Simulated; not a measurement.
# The hydrogen interstitial H_i (bond centre, by Br) in LiBr (Fm-3m) at charge +1

Wanted: the geometry of H_i (bond centre, by Br) at charge +1 in LiBr (Fm-3m), and the states that it brings. We take a cell of 90 host atoms with 1 H put in.

Main program and level: unnamed code; plane-wave PAW DFT, PBE; relaxation and single points of a defect supercell at fixed charge in a uniform background.

## Step 1: The structure

The cell holds 91 atoms: 45 Li, 45 Br and 1 H. Its edges and angles: a = 11.686 Å, b = 11.686 Å, c = 19.477 Å, α = 60.0°, β = 60.0°, γ = 60.0°. It derives from LiBr (space group Fm-3m). Nearest the centre at fractional (0.417, 0.583, 0.550): H91 at 0.00 Å, Br46 at 1.38 Å, Li57 at 1.38 Å, Li77 at 3.08 Å, Br48 at 3.08 Å, Li85 at 3.08 Å, Li47 at 3.08 Å, Br18 at 3.08 Å. The cell carries charge +1.

Screening for the image-charge correction: ε∞ = 3.56, ε0 = 12.63, from a response run on this crystal (DFPT, PBEsol) at that run's own cell.

The cell's shortest repeat is 11.7 Å.

## Step 2: Relaxing the atoms, PBE

Each atom starts 0.05 Å or so off its site in a random direction. Forces are taken at the zone centre alone. The cell holds 1 electron fewer than the neutral one, with a uniform background that keeps it neutral on the whole.

Input file qp1.relax_smeared/input.yaml:

```yaml
crystal:
  lattice:
    - [0.0, 2.75444022, 2.75444022]
    - [2.75444022, 0.0, 2.75444022]
    - [2.75444022, 2.75444022, 0.0]
  atoms:
    - { symbol: Li, position: [0.0, 0.0, 0.0] }
    - { symbol: Br, position: [0.5, 0.5, 0.5] }
  supercell: [3, 3, 5]
  defects:
    - { interstitial: { symbol: H, position: [0.416667, 0.583333, 0.55] } }
total_charge: 1
basis:
  ecutwfc: 420
  xc_grid: 2
hamiltonian:
  xc: pbe
kpoints:
  mp_grid: { grid: [1, 1, 1] }
scf:
  occupations: { method: fermi_dirac, width: 0.01 }
  max_iter: 100
output:
  forces: true
  charged_corrections: { epsilon: 3.56, static_epsilon: 12.63 }
relax:
  f_tol: 0.01
  max_steps: 80
  random_displacement: { amplitude: 0.05, seed: 7 }
checkpoint:
  write: "../qp1.relax_smeared.run"
  compress: false
  write_wavefunctions: true
  write_every: 100000
```

The run is started by

```sh
dft run input.yaml --threads 4 --pin off --max-ram 7536MiB --backend cpu --events-out ev --progress --plain --runs-dir out
```

Numbers of over 12 decimals in the logs are rounded to 6 here.

What it wrote:

```text
[... repeated set-up lines and file paths are left out, and long positions are rounded to six places ...]
Engine: dft, x86_64-unknown-linux-gnu
Pseudopotentials: kind: paw
Pseudopotential: Li, paw, valence charge 3, recommended cutoff 420 eV (normal), Li.paw
Pseudopotential: Br, paw, valence charge 7, recommended cutoff 420 eV (normal), Br.paw
Pseudopotential: H, paw, valence charge 1, recommended cutoff 420 eV (normal), H.paw
Functional definition: PBE
  parameter kappa = 0.804
  parameter beta = 0.066725
  exchange = pbe_x(kappa = kappa, mu = beta*pi^2/3)
  correlation = pbe_c(beta = beta)
Crystal: 91 atoms, lattice volume = 1880.800 Å³
Basis set: ecut = 420 eV, 36763 PW (Γ), exchange–correlation on 160×160×270 points (8 copies of the dense FFT grid, shifted against one another)
Bands: 316, of which v1, the nominal top of the filled ones, is band 225 counted from 1 (224 counted from 0)
Symmetry: 1 space group operations
k-points: 1
Non-local potential: Li, projectors of the file, l = 0: 3, l = 1: 2, l = 2: 1
Non-local potential: Br, projectors of the file, l = 0: 2, l = 1: 2, l = 2: 2
Non-local potential: H, projectors of the file, l = 0: 2, l = 1: 1
PAW form: soft (Blöchl's): semilocal exchange-correlation on the pseudo side does not see the compensation charge
PAW one-centre angular grid: Li, 110 points (default); XC on 64 Gauss nodes
PAW one-centre angular grid: Br, 110 points (default); XC on 64 Gauss nodes
PAW one-centre angular grid: H, 110 points (default); XC on 64 Gauss nodes
Initial density: superposition of atomic densities (neutral atoms scaled as one to the charged cell's electrons: chi_scale 0, normalization atom), corrected by the library's trained network
Initial wavefunctions: pseudopotential atomic-orbital guess
Functional: x = pbe(κ = 0.804, μ = 0.219515), c = pbe(β = 0.066725)
SCF iter   1: F=—  HF=-134607.958158 eV  |F-HF|=—  |Δ(HF+E_count)|=         —  Δρ=2.53e-3  dr2=3.99e-1  ethr=1.77e-3  ⟨swp⟩=9.0  Hψ=1652  notcnv=0  defer=53
preconditioner: auto → Resta (q_TF=auto, 2.150 Å⁻¹)  ε∞=2.9  [insulator: Δε(μ)=3.074 eV  Ē_g=11.708 eV  σ=0.010 eV  W_gap=1.00  n_scr=304 (ndim 8)  ℏωp=16.2 eV  f_vac=0.000  D(μ)=0.00/eV (n_scr^D=0)  ε∞_Penn≈2.9]
SCF iter   2: F=—  HF=-134607.849727 eV  |F-HF|=—  |Δ(HF+E_count)|=   1.08e-1  Δρ=1.26e-3  dr2=8.46e-2  ethr=8.87e-5  ⟨swp⟩=3.0  Hψ=558  notcnv=0  defer=84
SCF iter   3: F=—  HF=-134607.819351 eV  |F-HF|=—  |Δ(HF+E_count)|=   3.04e-2  Δρ=3.88e-4  dr2=5.89e-3  ethr=1.88e-5  ⟨swp⟩=4.0  Hψ=601  notcnv=0  defer=86
SCF iter   4: F=—  HF=-134607.818551 eV  |F-HF|=—  |Δ(HF+E_count)|=   8.01e-4  Δρ=9.29e-5  dr2=2.93e-4  ethr=1.31e-6  ⟨swp⟩=4.0  Hψ=601  notcnv=0  defer=86
SCF iter   5: F=—  HF=-134607.819930 eV  |F-HF|=—  |Δ(HF+E_count)|=   1.38e-3  Δρ=2.41e-5  dr2=1.51e-5  ethr=6.51e-8  ⟨swp⟩=2.0  Hψ=473  notcnv=0  defer=86
SCF iter   6: F=-134607.819935 eV  HF=-134607.819935 eV  |F-HF|=3.27e-7  |Δ(HF+E_count)|=   5.57e-6  Δρ=5.32e-6  dr2=6.96e-7  ethr=5.56e-10  ⟨swp⟩=6.0  Hψ=954  notcnv=0
SCF 1 converged in 6 iterations: F = -134607.819935 eV  dr2 = 6.96e-7
  greatest PAW one-centre occupation: 1.000 electrons in one spin orbital (limit 2), on the Li atom at site 14 (counted from 0), in its partial waves of l = 0
relax step   1: F+E_penalty+E_count = -134607.81993540 eV  Δ(F+E_penalty+E_count) = +0.000e0 eV  max|allowed force component| = 3.240e0 eV/Å  Δτ_max = 0.0000 Å  (6 SCF iters, dr2 threshold 2.50e-6 eV, accepted)
[... the SCF cycles and remarks between the steps are left out from here to the last step ...]
relax step   2: F+E_penalty+E_count = -134609.00617739 eV  Δ(F+E_penalty+E_count) = -1.186e0 eV  max|allowed force component| = 1.867e0 eV/Å  Δτ_max = 0.1995 Å  (5 SCF iters, dr2 threshold 1.00e-4 eV, accepted)
relax step   3: F+E_penalty+E_count = -134609.45592285 eV  Δ(F+E_penalty+E_count) = -4.497e-1 eV  max|allowed force component| = 7.491e-1 eV/Å  Δτ_max = 0.1948 Å  (5 SCF iters, dr2 threshold 1.00e-4 eV, accepted)
relax step   4: F+E_penalty+E_count = -134609.62828102 eV  Δ(F+E_penalty+E_count) = -1.724e-1 eV  max|allowed force component| = 2.546e-1 eV/Å  Δτ_max = 0.1941 Å  (5 SCF iters, dr2 threshold 9.04e-5 eV, accepted)
relax step   5: F+E_penalty+E_count = -134609.69294748 eV  Δ(F+E_penalty+E_count) = -6.467e-2 eV  max|allowed force component| = 4.309e-1 eV/Å  Δτ_max = 0.1925 Å  (5 SCF iters, dr2 threshold 7.48e-6 eV, accepted)
relax step   6: F+E_penalty+E_count = -134609.75182909 eV  Δ(F+E_penalty+E_count) = -5.888e-2 eV  max|allowed force component| = 5.150e-1 eV/Å  Δτ_max = 0.1958 Å  (4 SCF iters, dr2 threshold 2.14e-5 eV, accepted)
relax step   7: F+E_penalty+E_count = -134609.81332416 eV  Δ(F+E_penalty+E_count) = -6.150e-2 eV  max|allowed force component| = 1.871e-1 eV/Å  Δτ_max = 0.2000 Å  (4 SCF iters, dr2 threshold 1.00e-4 eV, accepted)
relax step   8: F+E_penalty+E_count = -134609.84996123 eV  Δ(F+E_penalty+E_count) = -3.664e-2 eV  max|allowed force component| = 1.422e-1 eV/Å  Δτ_max = 0.2000 Å  (5 SCF iters, dr2 threshold 4.62e-6 eV, accepted)
relax step   9: F+E_penalty+E_count = -134609.89688827 eV  Δ(F+E_penalty+E_count) = -4.693e-2 eV  max|allowed force component| = 1.777e-1 eV/Å  Δτ_max = 0.1927 Å  (5 SCF iters, dr2 threshold 2.67e-6 eV, accepted)
relax step  10: F+E_penalty+E_count = -134609.96114599 eV  Δ(F+E_penalty+E_count) = -6.426e-2 eV  max|allowed force component| = 1.950e-1 eV/Å  Δτ_max = 0.2000 Å  (5 SCF iters, dr2 threshold 1.82e-5 eV, accepted)
relax step  11: F+E_penalty+E_count = -134610.00456189 eV  Δ(F+E_penalty+E_count) = -4.342e-2 eV  max|allowed force component| = 2.468e-1 eV/Å  Δτ_max = 0.1916 Å  (4 SCF iters, dr2 threshold 3.80e-5 eV, accepted)
relax step  12: F+E_penalty+E_count = -134610.02629703 eV  Δ(F+E_penalty+E_count) = -2.174e-2 eV  max|allowed force component| = 1.567e-1 eV/Å  Δτ_max = 0.1697 Å  (5 SCF iters, dr2 threshold 6.09e-5 eV, accepted)
relax step  13: F+E_penalty+E_count = -134610.04908955 eV  Δ(F+E_penalty+E_count) = -2.279e-2 eV  max|allowed force component| = 1.345e-2 eV/Å  Δτ_max = 0.1323 Å  (5 SCF iters, dr2 threshold 9.89e-6 eV, accepted)
relax step  14: F+E_penalty+E_count = -134610.04909049 eV  Δ(F+E_penalty+E_count) = -9.360e-7 eV  max|allowed force component| = 1.342e-2 eV/Å  Δτ_max = 0.0000 Å  (3 SCF iters, accepted)
relax step  15: F+E_penalty+E_count = -134610.04952763 eV  Δ(F+E_penalty+E_count) = -4.371e-4 eV  max|allowed force component| = 8.949e-3 eV/Å  Δτ_max = 0.0351 Å  (6 SCF iters, accepted)
relax step  16: F+E_penalty+E_count = -134610.05016372 eV  Δ(F+E_penalty+E_count) = -6.361e-4 eV  max|allowed force component| = 1.210e-2 eV/Å  Δτ_max = 0.0098 Å  (5 SCF iters, accepted)
SCF iter   1: F=—  HF=-134610.049131 eV  |F-HF|=—  |Δ(HF+E_count)|=         —  Δρ=1.71e-4  dr2=6.59e-4  ethr=1.04e-6  ⟨swp⟩=6.0  Hψ=970  notcnv=0  defer=87
SCF iter   2: F=—  HF=-134610.049083 eV  |F-HF|=—  |Δ(HF+E_count)|=   4.76e-5  Δρ=8.86e-5  dr2=1.34e-4  ethr=1.47e-7  ⟨swp⟩=2.0  Hψ=365  notcnv=0  defer=87
SCF iter   3: F=—  HF=-134610.049063 eV  |F-HF|=—  |Δ(HF+E_count)|=   2.05e-5  Δρ=1.77e-5  dr2=7.36e-6  ethr=2.98e-8  ⟨swp⟩=3.0  Hψ=430  notcnv=0  defer=87
SCF iter   4: F=—  HF=-134610.050364 eV  |F-HF|=—  |Δ(HF+E_count)|=   1.30e-3  Δρ=3.83e-6  dr2=3.29e-7  ethr=1.64e-9  ⟨swp⟩=2.0  Hψ=454  notcnv=0  defer=87
SCF iter   5: F=-134610.050364 eV  HF=-134610.050364 eV  |F-HF|=1.52e-8  |Δ(HF+E_count)|=   2.21e-7  Δρ=1.03e-6  dr2=2.07e-8  ethr=2.22e-11  ⟨swp⟩=4.0  Hψ=950  notcnv=0
SCF 17 converged in 5 iterations: F = -134610.050364 eV  dr2 = 2.07e-8
relax step  17: F+E_penalty+E_count = -134610.05036434 eV  Δ(F+E_penalty+E_count) = -2.006e-4 eV  max|allowed force component| = 2.976e-3 eV/Å  Δτ_max = 0.0132 Å  (5 SCF iters, accepted)
NSCF: frozen V_eff on 1 k-points
the band table was solved once a step of the walk had ended and its energy, with any forces and stress, was formed, with the checks that follow a solve (1514 applications of the Hamiltonian). They found nothing against the state; [...]
SCF converged after 5 iterations
Free energy (F): -134610.050364 eV
Harris-Foulkes:  -134610.050364 eV  (|F-HF|=1.52e-8)
Internal energy: -134610.050364 eV  (E = F + TS)
E sigma→0 (E₀):  -134610.050364 eV
Fermi energy:    4.369523 eV
--- Per-component energies (eV) ---
  E_band       = -4606.993530
  E_kinetic    = 7015.055003
  E_local      = -14132.585316  (includes V_loc(G=0)·N_el)
  E_nonlocal   = 1669.905747
  E_hartree    = 3632.182978
  E_xc         = -12421.021884
  E_vxc        = -5328.485877  (∫ρ·V_xc dr)
  E_paw        = -102042.846383  (= ΣΔE_a)
  E_vpaw       = -1095.248916  (= ΣTr[D̂ρ^β])
  E_aug_tail   = -0.000584  (compensation charges beyond the density's cutoff)
  E_ewald      = -18330.739924
  E_smearing   = -0.000000  (= −TS)
  E_closure    = 0.000000  (closes the sum)
  E_deformation_potential = 10.538276  (in the stress; not in F)
  Σ components = -134610.050364   (vs F -134610.050364, Δ=0.00e0)
--- Forces (eV/Å), atoms counted from 1 ---
  atom   1  Li    -0.00009978    -0.00000101     0.00015009
  atom   2  Br    -0.00013847     0.00012946    -0.00005679
  [... 15 atoms left out ...]
  atom  18  Br    -0.00159424     0.00166846     0.00127430
  [... 27 atoms left out ...]
  atom  46  Br     0.00291014    -0.00188430    -0.00297573
  atom  47  Li    -0.00045590     0.00020237    -0.00005486
  atom  48  Br     0.00140318     0.00092566    -0.00037419
  [... 6 atoms left out ...]
  atom  55  Li     0.00063229     0.00106191    -0.00027813
  atom  56  Br     0.00005189    -0.00039325     0.00013406
  atom  57  Li     0.00012503     0.00004078     0.00031026
  [... 19 atoms left out ...]
  atom  77  Li     0.00026435    -0.00068858     0.00011171
  [... 7 atoms left out ...]
  atom  85  Li     0.00032889     0.00045891    -0.00050444
  [... 5 atoms left out ...]
  atom  91  H     -0.00010488     0.00099783    -0.00033958
  max |Σ_I F_I| component: 1.67e-4 eV/Å
--- Charged-cell corrections in eV (Makov–Payne, q = +1.000 e, ε = 12.630) ---
  F (periodic)     = -134610.050364  (uncorrected; the corrections below are reported, never added to it)
  E_corr1          = +0.125276  (monopole, q²α_M/2εL)
  F Makov-Payne    = -134609.925088  (F + E_corr1; no measured alignment; for a localised charge, not one spread in a band: unchecked)
  no potential alignment in this run, which stands beside a crystal: run the host's input off dft write-host-input, and read the two finished runs by dft place-levels (neither reads a slab, a wire or a sheet, whose cell leaves a vacuum)
--- Band table (eV) ---
  k-point 0: bands = ["-42.4911", "-42.4909", "-42.4216", "-42.4082", [... 308 left out ...] "10.7465", "10.7566", "10.7742", "10.7779"]
--- Relaxed structure (17 steps of the walk, 17 accepted, 0 SCFs on fresh bases) ---
  F+E_penalty+E_count = -134610.05036434 eV   max|allowed force component| = 2.976e-3 eV/Å
  atoms:
    - { symbol: Li, position: [0.000697, -0.001139, 0.001158] }
    - { symbol: Br, position: [0.168114, 0.168882, 0.097778] }
    [... 15 atoms left out ...]
    - { symbol: Br, position: [0.186797, 0.502103, 0.686664] }
    [... 27 atoms left out ...]
    - { symbol: Br, position: [0.481727, 0.500401, 0.511810] }
    - { symbol: Li, position: [0.333762, 0.298389, 0.599584] }
    - { symbol: Br, position: [0.500182, 0.503656, 0.699457] }
    [... 6 atoms left out ...]
    - { symbol: Li, position: [0.326570, 0.676221, 0.394013] }
    - { symbol: Br, position: [0.504320, 0.838094, 0.497192] }
    - { symbol: Li, position: [0.333624, 0.704134, 0.599533] }
    [... 19 atoms left out ...]
    - { symbol: Li, position: [0.673075, 0.326982, 0.604977] }
    [... 7 atoms left out ...]
    - { symbol: Li, position: [0.680615, 0.683318, 0.390220] }
    [... 5 atoms left out ...]
    - { symbol: H, position: [0.334396, 0.501302, 0.599108] }
```

Elapsed: 92 s, on 4 threads of Intel Xeon 6975P-C (Granite Rapids), shared host; peak memory 2.2 GiB.

Step by step:

```csv
step,energy less that of the first step (eV),largest force component (eV/Å)
1,0.0000,3.2398
2,-1.1862,1.8668
3,-1.6360,0.7491
4,-1.8083,0.2546
5,-1.8730,0.4309
6,-1.9319,0.5150
7,-1.9934,0.1871
8,-2.0300,0.1422
9,-2.0770,0.1777
10,-2.1412,0.1950
11,-2.1846,0.2468
12,-2.2064,0.1567
13,-2.2292,0.0134
14,-2.2292,0.0134
15,-2.2296,0.0089
16,-2.2302,0.0121
17,-2.2304,0.0030
```

The atoms that moved most (Å, from the sites as typed, ahead of the random displacement, the mean shift of all atoms taken out):

| atom | dx | dy | dz | length |
| --- | --- | --- | --- | --- |
| H91 | -0.005 | 0.000 | -1.357 | 1.357 |
| Li57 | 0.300 | -0.001 | 0.313 | 0.433 |
| Li47 | -0.298 | 0.001 | -0.284 | 0.412 |
| Li85 | 0.000 | -0.016 | 0.254 | 0.254 |
| Br18 | -0.169 | -0.014 | 0.185 | 0.251 |
| Li29 | 0.240 | 0.014 | 0.013 | 0.241 |
| Li75 | -0.238 | -0.014 | 0.015 | 0.239 |
| Li19 | 0.001 | 0.016 | -0.224 | 0.225 |

The largest force component ends at 0.0030 eV/Å, within the tolerance of 0.01 eV/Å. The energy fell by 2.23 eV, counted from the randomly displaced start.

Neighbours of H91 at the end:

```
atom  distance (Å)
Br46         1.711
Br18         1.715
Li57         2.370
Li47         2.370
Br26         3.384
Br16         3.385
Br38         3.386
Br48         3.386
```

Among the atoms that came to bonding distance: Br18–H91 1.72 Å (from 3.08).

(Continued in part 2 of 2.)

[Logs are printed without paths, hosts, clocks, repeated set-up lines and the standing remarks that a program may print on its own settings, such as how far it seeks lower states.]

[Hosts, paths, dates, database ids (printed as entryN), source tags and the programs' standing remarks are cut or masked in the printed files.]

[A defect's name tells the site on which it was built; relaxed atoms can leave that site.]

[For some hosts the program warned that the k-mesh of the response run may be too coarse for force constants and the static dielectric constant; such warnings are not shown here.]
